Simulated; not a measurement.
# Bands by layer and vacuum level of monolayer SnF4, part 2 of 5

Wanted: the bands by layer, the work function or ionisation potential, and valence spectra of monolayer SnF4.

DFT, r2SCAN, plane-wave PAW, default files, scalar-relativistic (the session's first sound run).

So far, gap on the k-mesh (eV): step 2 (the crystal that the slab is cut from) 2.95.

## (3) Relaxation

System of this step: SnF4. The cell holds 10 atoms: 8 F and 2 Sn. Cell: a = 5.045 Å, b = 5.046 Å, c = 17.422 Å, α = 90.0°, β = 90.0°, γ = 89.9°. It derives from SnF4. How the cell was made: sheets cut from a layered crystal; 1 sheet. Regions: L1, 4 atoms (4 F); L2, 2 atoms (2 Sn); L3, 4 atoms (4 F). Vacuum lies along c.

Levels and vacuum steps follow bond lengths, so the atoms are relaxed first. A dispersion term is on.

Input file input.yaml:

```yaml
crystal:
  lattice:
    - [5.044807918, 0.0, 0.0]
    - [0.007395686, 5.045770891, 0.0]
    - [0.0, 0.0, 17.4220801002]
  atoms:
    - { symbol: F, position: [0.240562319, 0.664752161, 0.569511794] }
    - { symbol: F, position: [0.243037452, 0.16439104, 0.569182547] }
    - { symbol: F, position: [0.734063389, 0.685574708, 0.567199052] }
    - { symbol: F, position: [0.749535492, 0.186188463, 0.566813133] }
    - { symbol: Sn, position: [0.492355401, 0.946119668, 0.500656802] }
    - { symbol: Sn, position: [0.99459205, 0.445278608, 0.500355889] }
    - { symbol: F, position: [0.228080994, 0.707453209, 0.433554615] }
    - { symbol: F, position: [0.263757333, 0.208233843, 0.433476384] }
    - { symbol: F, position: [0.734036106, 0.727983664, 0.43077187] }
    - { symbol: F, position: [0.758129459, 0.227696599, 0.430488206] }
kpoints:
  mp_grid: { grid: [4, 4, 1] }
scf:
  occupations: { method: fermi_dirac, width: 0.02 }
  n_extra_bands: 10
hamiltonian:
  xc: r2scan
  pseudopotentials: { kind: paw }
  dispersion: d3bj
output:
  forces: true
  write_potential: true
  volumetric_format: []
relax:
  f_tol: 0.03
  max_steps: 45
  cell: { fix: [c, alpha, beta] }
```

Launch:

```bash
$ dft run input.yaml --threads 4 --pin off --max-ram 8192MiB --backend cpu --events-out ev --progress --plain --runs-dir out
```

Numbers of over 12 decimals in the logs are rounded to 6 here.

The program printed:

```text
Warning: the engine holds no damping parameters fitted to this dispersion correction and functional, so the run takes those fitted to r2scan beside the three-body term, which d3bj leaves out (hamiltonian.dispersion, under Limitations)
[...]
Crystal: 10 atoms, lattice volume = 443.478 Å³
Basis set: ecut = 500 eV, 11211 PW (Γ), exchange–correlation on 160×160×512 points (64 copies of the dense FFT grid, shifted against one another)
Bands: 52, of which v1, the nominal top of the filled ones, is band 42 counted from 1 (41 counted from 0)
Symmetry: 1 space group operations
[...]
k-points: 10 of 16 (time reversal used)
[...]
SCF iter   1: F=—  HF=-18556.981460 eV  |F-HF|=—  |Δ(HF+E_count)|=         —  Δρ=7.44e-3  dr2=2.25e-1  dr2_τ=3.01e-1  ethr=1.77e-3  ⟨swp⟩=8.6  Hψ=2410  notcnv=0  defer=3
[...]
SCF iter   8: F=-18557.071349 eV  HF=-18557.071349 eV  |F-HF|=1.42e-8  |Δ(HF+E_count)|=   9.03e-8  Δρ=3.46e-6  dr2=3.40e-8  dr2_τ=3.44e-9  ethr=1.19e-10  ⟨swp⟩=10.7  Hψ=3938  notcnv=0
SCF 1 converged in 8 iterations: F = -18557.071349 eV  dr2 = 3.40e-8
[...]
relax step   1: F+E_penalty+E_count = -18557.07134887 eV  Δ(F+E_penalty+E_count) = +0.000e0 eV  max|allowed force component| = 5.846e-1 eV/Å  Δτ_max = 0.0000 Å  P = -2.014 GPa  Ω = 443.478 Å³  fix = [c, alpha, beta]  reactions: c -1.794 GPa; alpha +0.163, beta +0.017 GPa/rad  (8 SCF iters, dr2 threshold 1.00e-7 eV, accepted)
Crystal: 10 atoms, lattice volume = 430.885 Å³
Basis set: ecut = 500 eV, 10899 PW (Γ), exchange–correlation on 160×160×512 points (64 copies of the dense FFT grid, shifted against one another)
[...]
iter 1 solved again at ethr=4.73e-5 eV; its pass at ethr=3.10e-3 eV (dr2=3.97e-2 eV) is discarded
[...]
SCF iter   6: F=-18557.232992 eV  HF=-18557.232992 eV  |F-HF|=4.07e-8  |Δ(HF+E_count)|=   1.27e-7  Δρ=1.22e-5  dr2=3.80e-7  dr2_τ=6.90e-8  ethr=1.19e-9  ⟨swp⟩=12.1  Hψ=4966  notcnv=0
SCF 2 converged in 6 iterations: F = -18557.232992 eV  dr2 = 3.80e-7
[...]
relax step   2: F+E_penalty+E_count = -18557.23299192 eV  Δ(F+E_penalty+E_count) = -1.616e-1 eV  max|allowed force component| = 1.072e-1 eV/Å  Δτ_max = 0.0285 Å  P = -0.305 GPa  Ω = 430.885 Å³  energy of the carried Pulay correction = +3.151e-3 eV  fix = [c, alpha, beta]  reactions: c -0.104 GPa; alpha +0.014, beta +0.009 GPa/rad  (6 SCF iters, dr2 threshold 1.00e-6 eV, accepted)
Crystal: 10 atoms, lattice volume = 425.744 Å³
Basis set: ecut = 500 eV, 10775 PW (Γ), exchange–correlation on 160×160×512 points (64 copies of the dense FFT grid, shifted against one another)
[...]
SCF iter   6: F=-18557.248420 eV  HF=-18557.248421 eV  |F-HF|=4.07e-7  |Δ(HF+E_count)|=   8.69e-7  Δρ=1.48e-5  dr2=5.57e-7  dr2_τ=5.19e-8  ethr=8.56e-10  ⟨swp⟩=11.7  Hψ=4287  notcnv=0
SCF 3 converged in 6 iterations: F = -18557.248420 eV  dr2 = 5.57e-7
relax step   3: F+E_penalty+E_count = -18557.24842030 eV  Δ(F+E_penalty+E_count) = -1.543e-2 eV  max|allowed force component| = 1.279e-1 eV/Å  Δτ_max = 0.0203 Å  P = +0.120 GPa  Ω = 425.744 Å³  energy of the carried Pulay correction = +4.482e-3 eV  fix = [c, alpha, beta]  reactions: c -0.070 GPa; alpha -0.064, beta +0.002 GPa/rad  (6 SCF iters, dr2 threshold 7.19e-7 eV, accepted)
[...]
relax step   4: F+E_penalty+E_count = -18557.45834928 eV  Δ(F+E_penalty+E_count) = -2.099e-1 eV  max|allowed force component| = 3.187e-1 eV/Å  Δτ_max = 0.1725 Å  P = +0.762 GPa  Ω = 414.677 Å³  energy of the carried Pulay correction = +7.439e-3 eV  fix = [c, alpha, beta]  reactions: c -0.193 GPa; alpha -0.263, beta -0.034 GPa/rad  (7 SCF iters, dr2 threshold 1.00e-6 eV, accepted)
[...]
relax step   5: F+E_penalty+E_count = -18557.81996064 eV  Δ(F+E_penalty+E_count) = -3.616e-1 eV  max|allowed force component| = 2.750e-1 eV/Å  Δτ_max = 0.2000 Å  P = +0.649 GPa  Ω = 409.019 Å³  energy of the carried Pulay correction = +9.003e-3 eV  fix = [c, alpha, beta]  reactions: c -0.370 GPa; alpha -0.326, beta -0.060 GPa/rad  (7 SCF iters, dr2 threshold 1.00e-6 eV, accepted)
[...]
relax step   6: F+E_penalty+E_count = -18557.94220548 eV  Δ(F+E_penalty+E_count) = -1.222e-1 eV  max|allowed force component| = 4.799e-2 eV/Å  Δτ_max = 0.1469 Å  P = +0.026 GPa  Ω = 414.568 Å³  energy of the carried Pulay correction = +7.469e-3 eV  fix = [c, alpha, beta]  reactions: c +0.002 GPa; alpha -0.020, beta -0.003 GPa/rad  (7 SCF iters, dr2 threshold 1.00e-6 eV, accepted)
[...]
relax step   7: F+E_penalty+E_count = -18557.94561140 eV  Δ(F+E_penalty+E_count) = -3.406e-3 eV  max|allowed force component| = 3.322e-3 eV/Å  Δτ_max = 0.0211 Å  P = -0.004 GPa  Ω = 414.390 Å³  energy of the carried Pulay correction = +7.518e-3 eV  fix = [c, alpha, beta]  reactions: c -0.006 GPa; alpha -0.001, beta -0.000 GPa/rad  (7 SCF iters, dr2 threshold 1.44e-7 eV, accepted)
Basis set: ecut = 500 eV, 10519 PW (Γ), exchange–correlation on 144×144×512 points (64 copies of the dense FFT grid, shifted against one another)
[...]
SCF iter   7: F=-18557.936611 eV  HF=-18557.936611 eV  |F-HF|=4.73e-11  |Δ(HF+E_count)|=  1.31e-10  Δρ=1.53e-7  dr2=6.28e-11  dr2_τ=4.73e-12  ethr=1.00e-12  ⟨swp⟩=9.1  Hψ=3245  notcnv=0
SCF 8 converged in 7 iterations: F = -18557.936611 eV  dr2 = 6.28e-11
[...]
relax step   8: F+E_penalty+E_count = -18557.93661147 eV  Δ(F+E_penalty+E_count) = +9.000e-3 eV  max|allowed force component| = 3.432e-3 eV/Å  Δτ_max = 0.0000 Å  P = +0.010 GPa  Ω = 414.390 Å³  fix = [c, alpha, beta]  reactions: c +0.006 GPa; alpha -0.001, beta -0.000 GPa/rad  stress off target by 1.55e-2 GPa on what of the cell is left free  SCF on the basis re-selected at this cell (its energy is not comparable with the rows above)  (7 SCF iters)
basis re-selected at this cell: Δ(F+E_penalty+E_count) = +9.000e-3 eV, ΔP = +0.014 GPa vs the last step (what re-selecting the basis moved, of the pressure what is left beyond the Pulay correction that the steps carried, after the strain that the cell walked since its last selection, with what the two solves' SCF thresholds leave and, on support functions, any second-order correction that the steps lacked; it is no measure of the basis error at this ecutwfc). The dense FFT grid was sized anew with the basis: this SCF ran on 36×36×128 points, the steps before it on 40×40×128, so part of this shift can come from that change (see relax.cell in the input reference). [rest of the remark cut]
WARN: The output density's exchange-correlation potential varies sharply where the density is thin. Do not read a vacuum level from v_tot or v_xc, or from such a field of the output density. On a cell that repeats whose density bears no net charge and no dipole along the vacuum's axis use v_es (v_loc + v_h of the components); under efield.dipole_correction with no amplitude use v_es + v_field, which holds any externa [...]
SCF converged after 7 iterations
Free energy (F): -18557.936611 eV
[...]
Internal energy: -18557.936611 eV  (E = F + TS)
E sigma→0 (E₀):  -18557.936611 eV
Fermi energy:    -4.389941 eV
[...]
--- Forces (eV/Å), atoms counted from 1 ---
  atom   1  F      0.00229784    -0.00270310     0.00317851
  atom   2  F     -0.00114405    -0.00254386     0.00305395
  atom   3  F      0.00070561     0.00302199     0.00202548
  atom   4  F     -0.00153909     0.00333339     0.00307335
  atom   5  Sn     0.00032522     0.00007790    -0.00041982
  atom   6  Sn    -0.00078272    -0.00016059    -0.00073097
  atom   7  F     -0.00188975     0.00293457    -0.00288313
  atom   8  F      0.00111767     0.00277028    -0.00281862
  atom   9  F     -0.00048712    -0.00320905    -0.00167406
  atom  10  F      0.00137638    -0.00342252    -0.00280721
  max |Σ_I F_I| component: 9.90e-5 eV/Å
--- Stress (GPa, compression-positive) ---
        0.007378      -0.001447       0.000085
       -0.001447       0.015280       0.000868
        0.000085       0.000868       0.006299
  P = ⅓ Tr σ = 0.0097 GPa (0.097 kbar)
--- Band table (eV; the first three rows and the last of 10) ---
  k-point 0: bands = [... 38 lower, -6.6883, -6.6844, -6.6594, -6.6577, -2.1493, 1.1659, 2.7147, 3.8238, ... 6 higher]
  k-point 1: bands = [... 38 lower, -6.9440, -6.8378, -6.6937, -6.6917, -1.4961, 0.7982, 3.2439, 4.1898, ... 6 higher]
  k-point 2: bands = [... 38 lower, -6.8122, -6.8122, -6.7287, -6.7285, -0.2350, -0.2350, 4.5294, 4.5294, ... 6 higher]
  k-point 9: bands = [... 38 lower, -7.0215, -7.0209, -7.0121, -7.0116, 0.0970, 0.0972, 4.9979, 4.9980, ... 6 higher]
--- Relaxed structure (7 steps of the walk, 7 accepted, 1 SCFs on fresh bases) ---
  F+E_penalty+E_count = -18557.93661147 eV   max|allowed force component| = 3.432e-3 eV/Å   (the final SCF, on the basis selected at the relaxed cell)
  cell:  # Å, volume = 414.3895 Å³
    - [4.878767, -0.0034737, 0]
    - [0.00367791, 4.875267, 0]
    - [0, 0, 17.4220801002]
  atoms:
    - { symbol: F, position: [0.306264, 0.634331, 0.563457] }
    - { symbol: F, position: [0.181334, 0.134324, 0.563456] }
    - { symbol: F, position: [0.806271, 0.758341, 0.563466] }
    - { symbol: F, position: [0.681349, 0.258347, 0.563459] }
    - { symbol: Sn, position: [0.493816, 0.946365, 0.500202] }
    - { symbol: Sn, position: [0.993820, 0.446370, 0.500201] }
    - { symbol: F, position: [0.181349, 0.758387, 0.436945] }
    - { symbol: F, position: [0.306309, 0.258391, 0.436946] }
    - { symbol: F, position: [0.681344, 0.634411, 0.436935] }
    - { symbol: F, position: [0.806295, 0.134406, 0.436943] }
```

Elapsed: 91 s, on 4 threads of Arm Neoverse V2, shared host; peak memory 1.5 GiB; 5.9 min of CPU time.

Step by step:

| step | energy less that of the first step (eV) | largest force component (eV/Å) | pressure (GPa) | volume (Å³) |
| --- | --- | --- | --- | --- |
| 1 | 0.0000 | 0.5846 | -2.01 | 443.48 |
| 2 | -0.1616 | 0.1072 | -0.30 | 430.89 |
| 3 | -0.1771 | 0.1279 | 0.12 | 425.74 |
| 4 | -0.3870 | 0.3187 | 0.76 | 414.68 |
| 5 | -0.7486 | 0.2750 | 0.65 | 409.02 |
| 6 | -0.8709 | 0.0480 | 0.03 | 414.57 |
| 7 | -0.8743 | 0.0033 | 0.00 | 414.39 |
| 8* | -0.8653 | 0.0034 | 0.01 | 414.39 |

Relaxation steps marked * repeat the geometry before them on a plane-wave basis chosen anew for their cell, so energy and pressure can jump there.

```
cell as run  before  after  change
      a (Å)   5.045  4.879  -3.3 %
      b (Å)   5.046  4.875  -3.4 %
      γ (°)   89.92  90.00  +0.1 %
```

The atoms that moved most (Å, along periodic axes as changes of fractional coordinates times the final cell, across vacuum about the mean position):

| atom | dx | dy | dz | length |
| --- | --- | --- | --- | --- |
| F9 | -0.257 | -0.456 | 0.107 | 0.535 |
| F10 | 0.235 | -0.455 | 0.112 | 0.524 |
| F3 | 0.353 | 0.355 | -0.065 | 0.504 |
| F4 | -0.332 | 0.352 | -0.058 | 0.488 |
| F1 | 0.320 | -0.149 | -0.105 | 0.369 |
| F2 | -0.301 | -0.146 | -0.100 | 0.349 |
| F7 | -0.228 | 0.248 | 0.059 | 0.342 |
| F8 | 0.208 | 0.244 | 0.060 | 0.326 |

A gap read on the k-mesh alone can miss the band edges.

This step gave:

```yaml
free_energy: -18557.9366 eV
fermi_energy: -4.390 eV
pressure: 0.009652 GPa
gap_on_the_k_mesh: 4.508 eV
ionisation_potential_upper_face: 10.50 eV
upper_vacuum_level_less_the_lowest_empty_level_kohn_sham_affinity: 5.988 eV
ionisation_potential_lower_face: 10.50 eV
```

Moves this large partly reflect the lattice, which isn't this functional's own: the parent crystal stands at -6.2 GPa.

## (4) Layer-resolved bands, DOS and potential

The main run: bands along the zone's path, the projected DOS and the planar potential.

Input file input.yaml:

```yaml
crystal:
  lattice:
    - [4.8787672587, -0.0034736965, 0.0]
    - [0.0036779109, 4.8752673506, 0.0]
    - [0.0, 0.0, 17.4220801002]
  atoms:
    - { symbol: F, position: [0.3062635513, 0.6343313003, 0.5634568559] }
    - { symbol: F, position: [0.1813336647, 0.1343235658, 0.563455646] }
    - { symbol: F, position: [0.8062712699, 0.7583409297, 0.5634662061] }
    - { symbol: F, position: [0.6813490648, 0.2583468861, 0.5634587995] }
    - { symbol: Sn, position: [0.4938162264, 0.9463648392, 0.5002022848] }
    - { symbol: Sn, position: [0.9938199144, 0.4463700124, 0.5002013076] }
    - { symbol: F, position: [0.1813486047, 0.7583868958, 0.4369453325] }
    - { symbol: F, position: [0.3063087904, 0.2583910385, 0.4369458584] }
    - { symbol: F, position: [0.6813442172, 0.6344106004, 0.43693533] }
    - { symbol: F, position: [0.8062946912, 0.1344058948, 0.4369426712] }
kpoints:
  mp_grid: { grid: [6, 6, 1] }
scf:
  occupations: { method: fermi_dirac, width: 0.02 }
  n_extra_bands: 10
hamiltonian:
  xc: r2scan
  pseudopotentials: { kind: paw }
output:
  forces: true
  write_potential: true
  volumetric_format: []
  efg: { contact_densities: true }
  dos:
    projected: true
    de: 0.05
    e_range: [-30, 12]
    method: { smearing: { sigma: 0.12, scheme: gaussian } }
  eigenstates:
    kpoints:
      - [0.5, 0.5, 0.0]
      - [0.475, 0.475, 0.0]
      - [0.45, 0.45, 0.0]
      - [0.425, 0.425, 0.0]
      - [0.4, 0.4, 0.0]
      - [0.375, 0.375, 0.0]
      # [... 40 more points ...]
      - [0.5, 0.42857143, 0.0]
      - [0.5, 0.46428571, 0.0]
    e_range: [-8.0, 6.0]
    unfold:
      supercell_matrix: [[1, 0, 0], [0, 1, 0], [0, 0, 1]]
      layers:
        axis: 3
        edges: [0.207347, 0.408243, 0.465762, 0.53464, 0.592165, 0.79306]
```

The program printed:

```text
Warning: at least one further symmetry operation maps every atom of the structure, as the run holds it, onto an atom to within 2.41e-5 (fractional), and is not used: no operation is sought that the atoms, as the run holds them, miss by more than 2.00e-5, twice crystal.symmetry.tolerance (1.0e-5). The run uses 1 unitary operations. The run imposes no operation that its atoms and lattice do not hold. Figures that only  [...]
[...]
Crystal: 10 atoms, lattice volume = 414.390 Å³
Basis set: ecut = 500 eV, 10519 PW (Γ), exchange–correlation on 144×144×512 points (64 copies of the dense FFT grid, shifted against one another)
Bands: 52, of which v1, the nominal top of the filled ones, is band 42 counted from 1 (41 counted from 0)
Symmetry: 1 space group operations
[...]
k-points: 20 of 36 (time reversal used)
[...]
SCF iter   1: F=—  HF=-18557.516342 eV  |F-HF|=—  |Δ(HF+E_count)|=         —  Δρ=7.88e-3  dr2=2.33e-1  dr2_τ=3.36e-1  ethr=1.77e-3  ⟨swp⟩=8.4  Hψ=4714  notcnv=0  defer=4
[...]
SCF iter   8: F=-18557.615692 eV  HF=-18557.615692 eV  |F-HF|=6.48e-9  |Δ(HF+E_count)|=   3.26e-9  Δρ=1.05e-6  dr2=2.66e-9  dr2_τ=4.78e-10  ethr=1.19e-10  ⟨swp⟩=22.4  Hψ=9098  notcnv=0
SCF 1 converged in 8 iterations: F = -18557.615692 eV  dr2 = 2.66e-9
[...]
NSCF: frozen V_eff on 48 k-points
[...]
SCF converged after 8 iterations
Free energy (F): -18557.615692 eV
[...]
Internal energy: -18557.615692 eV  (E = F + TS)
E sigma→0 (E₀):  -18557.615692 eV
Fermi energy:    -4.385529 eV
[...]
--- Forces (eV/Å), atoms counted from 1 ---
  atom   1  F      0.00275794    -0.00316536     0.00741059
  atom   2  F     -0.00160466    -0.00300576     0.00728426
  atom   3  F      0.00116582     0.00348343     0.00625678
  atom   4  F     -0.00199908     0.00379581     0.00730647
  atom   5  Sn     0.00032637     0.00007733    -0.00043441
  atom   6  Sn    -0.00078343    -0.00016154    -0.00074363
  atom   7  F     -0.00235101     0.00339804    -0.00711315
  atom   8  F      0.00157757     0.00323150    -0.00704522
  atom   9  F     -0.00094705    -0.00367036    -0.00590126
  atom  10  F      0.00183742    -0.00388630    -0.00703713
  max |Σ_I F_I| component: 9.68e-5 eV/Å
[...]
atom   1  F  V_zz =   +12.240951   η = 0.7565   by run symmetry: allowed
            electrostatic potential = -728.148401 V   contact ρ = 3121.342405 e/Å³
  atom   2  F  V_zz =   +12.239248   η = 0.7566   by run symmetry: allowed
            electrostatic potential = -728.148293 V   contact ρ = 3121.342605 e/Å³
  atom   3  F  V_zz =   +12.238297   η = 0.7571   by run symmetry: allowed
            electrostatic potential = -728.148033 V   contact ρ = 3121.343130 e/Å³
  atom   4  F  V_zz =   +12.241228   η = 0.7565   by run symmetry: allowed
            electrostatic potential = -728.148482 V   contact ρ = 3121.342567 e/Å³
  atom   5  Sn V_zz =    +7.181582   η = 0.0313   by run symmetry: allowed
            electrostatic potential = -8157.815300 V   contact ρ = 1235405.288922 e/Å³
  atom   6  Sn V_zz =    +7.181566   η = 0.0314   by run symmetry: allowed
            electrostatic potential = -8157.815320 V   contact ρ = 1235405.288654 e/Å³
  atom   7  F  V_zz =   +12.240519   η = 0.7566   by run symmetry: allowed
            electrostatic potential = -728.148688 V   contact ρ = 3121.342572 e/Å³
  atom   8  F  V_zz =   +12.239038   η = 0.7567   by run symmetry: allowed
            electrostatic potential = -728.148392 V   contact ρ = 3121.342708 e/Å³
  atom   9  F  V_zz =   +12.237988   η = 0.7572   by run symmetry: allowed
            electrostatic potential = -728.148143 V   contact ρ = 3121.343288 e/Å³
  atom  10  F  V_zz =   +12.240984   η = 0.7566   by run symmetry: allowed
            electrostatic potential = -728.148675 V   contact ρ = 3121.342695 e/Å³
--- Band table (eV; the first three rows and the last of 20) ---
  k-point 0: bands = [... 38 lower, -6.6884, -6.6845, -6.6595, -6.6578, -2.1493, 1.1658, 2.7146, 3.8249, ... 6 higher]
  k-point 1: bands = [... 38 lower, -6.8564, -6.8399, -6.6874, -6.6744, -1.8345, 1.0026, 2.9584, 3.9885, ... 6 higher]
  k-point 2: bands = [... 38 lower, -6.9351, -6.7916, -6.7224, -6.6992, -1.0939, 0.5156, 3.6137, 4.4684, ... 6 higher]
  k-point 19: bands = [... 38 lower, -7.0216, -7.0210, -7.0122, -7.0117, 0.0969, 0.0972, 4.9979, 4.9980, ... 6 higher]
```

Wall time 69 s (4 threads); peak memory 1.9 GiB.

Numbers from this step:

* free energy: -18557.6157 eV
* Fermi energy: -4.386 eV
* share of occupied states in no projected shell: 0.0038 of the occupied states in the window
* upper vacuum level less the lowest empty level (Kohn–Sham affinity): 5.989 eV

A(k,E), total over k along the path and E. Zero: valence-band maximum.

Ten even steps from '0' (0.0 eV⁻¹) to '9' (8.9 eV⁻¹), each cell a mean:
```
000110000000000000001222110000
000001100000000000110000000000
000000011000000011000000000000
000000000111111100000000000000
000000000000000000000000000000
000000000000000000000000000000
000000000000000000000000000000
000000000000000000000000000000
000000000000000000000000000000
000000000000000000000000000000
000000000000000000000000000000
111111122233433322222222111111
889999999998889999888888899988
555555677888988877665555555555
666677654333233345667777776666
766554333333333333444344556667
222222222211111222234554332222
655554444444444434432222344556
444444444444444444444444455544
000011222222322222222221110000
000000011222222211000000000000
221111100000000001110000001122
```
Columns: k along the path (Å⁻¹) from 0 to 2.20; rows upwards: E (eV) from -5.43 to 6.50.

A(k,E), top over k along the path and E. Zero: valence-band maximum.

Values in eV⁻¹, 12 rows by 16 columns, each cell a mean:
```
0.007 0.014 0.025 0.020 0.005 0.003 0.002 0.002 0.004 0.014 0.030 0.036 0.031 0.019 0.010 0.007
0.002 0.002 0.003 0.016 0.037 0.035 0.023 0.030 0.038 0.025 0.005 0.003 0.002 0.002 0.002 0.002
0.002 0.002 0.002 0.002 0.004 0.013 0.028 0.020 0.006 0.003 0.002 0.002 0.002 0.002 0.002 0.002
0.003 0.003 0.003 0.003 0.003 0.004 0.004 0.004 0.003 0.003 0.003 0.003 0.003 0.003 0.003 0.003
0.005 0.005 0.005 0.005 0.005 0.005 0.005 0.005 0.005 0.005 0.005 0.005 0.005 0.005 0.005 0.005
0.012 0.012 0.013 0.013 0.014 0.014 0.014 0.014 0.014 0.014 0.013 0.013 0.013 0.013 0.012 0.012
0.178 0.180 0.183 0.187 0.188 0.179 0.173 0.175 0.184 0.184 0.181 0.180 0.180 0.181 0.180 0.178
0.280 0.281 0.296 0.319 0.324 0.333 0.338 0.336 0.328 0.321 0.315 0.312 0.306 0.291 0.280 0.280
0.222 0.213 0.184 0.146 0.122 0.110 0.107 0.108 0.118 0.141 0.154 0.156 0.167 0.191 0.213 0.222
0.179 0.168 0.155 0.146 0.145 0.145 0.145 0.145 0.143 0.139 0.144 0.149 0.152 0.157 0.168 0.179
0.046 0.062 0.081 0.093 0.098 0.102 0.108 0.104 0.101 0.101 0.102 0.099 0.094 0.083 0.063 0.046
0.035 0.029 0.030 0.037 0.045 0.050 0.046 0.049 0.048 0.037 0.021 0.009 0.010 0.018 0.027 0.035
```
Columns: k along the path (Å⁻¹) from 0 to 2.20; rows upwards: E (eV) from -5.43 to 6.50.

(Continued in part 3 of 5.)

[Logs are printed without paths, hosts, clocks, repeated set-up lines and the standing remarks that a program may print on its own settings, such as how far it seeks lower states.]

[Hosts, paths, dates, database ids (printed as entryN), source tags and the programs' standing remarks are cut or masked in the printed files.]

[Maps of the electrostatic potential energy from the program leave out the sawtooth potential of an applied field or a dipole correction, so their vacuum need not be flat; work functions include it.]
